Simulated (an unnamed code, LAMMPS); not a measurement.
**What do other settings change for Mg2+ triflate in dimethyl carbonate and dimethoxyethane at 300 K (230 atoms)?**

Density of this cell: 1.17 g/cm³. The cell holds 230 atoms: 53 C, 47 O, 112 H, 4 S, 12 F and 2 Mg. Its edges and angles: a = 13.942 Å, b = 13.942 Å, c = 13.942 Å, α = 90.0°, β = 90.0°, γ = 90.0°. 7 dimethyl carbonate, 7 dimethoxyethane, 2 Mg2+, 4 triflate placed at random, at 1.17 g/cm³; overlaps pushed apart, then 10 ps at 550 K with divalent ions of Li, Roberts, Chakravorty and Merz (J. Chem. Theory Comput. 9, 2733 (2013)); MMFF94 bonds, angles, torsions, charges and radii (Halgren, J. Comput. Chem. 17, 490 (1996)) in harmonic and 12-6 forms; charges of ions scaled by 0.8. Snapshot after 30 ps at 300 K and fixed volume.

Geometry: as built.

Reference run: Kohn-Sham DFT, PBE+D3(BJ), PAW (set soft_2), plane waves (unnamed code), cutoff 420 eV, Γ point, fixed occupations.

| Property | Result |
| --- | --- |
| r.m.s. force component | 0.959 eV/Å |
| pressure | 1.733 GPa |
| gap (highest filled to lowest empty level) | 3.752 eV |
| SCF cycles | 11 |
| time | 38 s on 8 threads of Arm Neoverse V2, shared host |

**Question.** The same geometry is run again with each of these changes. How far do the results move, and how long does each run take?
- cutoff 250 eV
- cutoff 200 eV
- functional r2SCAN+D3(BJ) (500 eV)
- support functions low
- rPW86 exchange with PBE correlation+rVV10
- functional HSE06+D3(BJ)
- support functions medium
- functional revPBE+D3(BJ)
- scf.algorithm = "direct_min"

Each row is set against the plane-wave reference (Kohn-Sham DFT, PBE+D3(BJ), PAW (set soft_2), plane waves; r.m.s. force component 0.959 eV/Å). Energies are set beside the reference only for runs with its functional, potentials and electron count. The program adds a Pulay correction for the finite basis to its stress, so pressure follows the cutoff otherwise than in a code without one. Times are for 8 threads of Arm Neoverse V2, shared host. The reference's time includes ELF and grids, which some other runs skip.

```tsv
run	Δ force, r.m.s. (meV/Å)	share of r.m.s. force (%)	Δ energy (meV/atom)	Δ pressure (GPa)	Δ gap (eV)	cycles	time	host memory (GiB)
reference	-	-	-	-	-	11	38 s	4.3
cutoff 250 eV	345	36.0	717	2.03	0.0101	12	21 s	2.3
cutoff 200 eV	748	78.0	2461	1.49	0.0668	11	17 s	1.8
functional r2SCAN+D3(BJ) (500 eV)	201	21.0	-	-1.99	0.581	11	77 s	8.7
support functions low	5.71	0.595	-4.74	-0.0279	-0.0015	15	2.3 min	6.9
rPW86 exchange with PBE correlation+rVV10	137	14.3	-	0.645	-0.0277	11	49 s	5.1
functional HSE06+D3(BJ)	332	34.6	-	-2.89	1.81	21	13 min	12
support functions medium	5.72	0.596	-4.74	-0.029	-0.0011	17	2.7 min	7.2
functional revPBE+D3(BJ)	78.5	8.19	-	0.621	0.0632	11	36 s	4.3
scf.algorithm = "direct_min"	0.012	0.0012	0	0	0	7	2.6 min	5.4
```

Among the changes of functional, dispersion, potentials or spin set against this reference, functional HSE06+D3(BJ) moves the forces most, by 332 meV/Å r.m.s. (35 %). Among numerical settings the force difference runs from 0.012 meV/Å (scf.algorithm = "direct_min") to 748 meV/Å (cutoff 200 eV). At 230 atoms the fastest of the runs at a preset level, support functions low, takes roughly 3.7 times the time of plane waves (whose run also made extra analyses, so the like-for-like ratio is larger), in 15 SCF cycles against 11. Differences between support functions and plane waves include what basis error the plane-wave run still has. The gap changes by +1.81 eV with HSE06 (besides, the parameters of the dispersion term change with the functional). 

[Logs are printed without paths, hosts, clocks, repeated set-up lines and the standing remarks that a program may print on its own settings, such as how far it seeks lower states.]

[Hosts, paths, dates, database ids (printed as entryN), source tags and the programs' standing remarks are cut or masked in the printed files.]

[The MMFF94 radii named for the starting cell were scaled by 0.96; in molecules described by MMFF94, hydrogen bound to N, O or S took a small fixed 12-6 site in their place.]
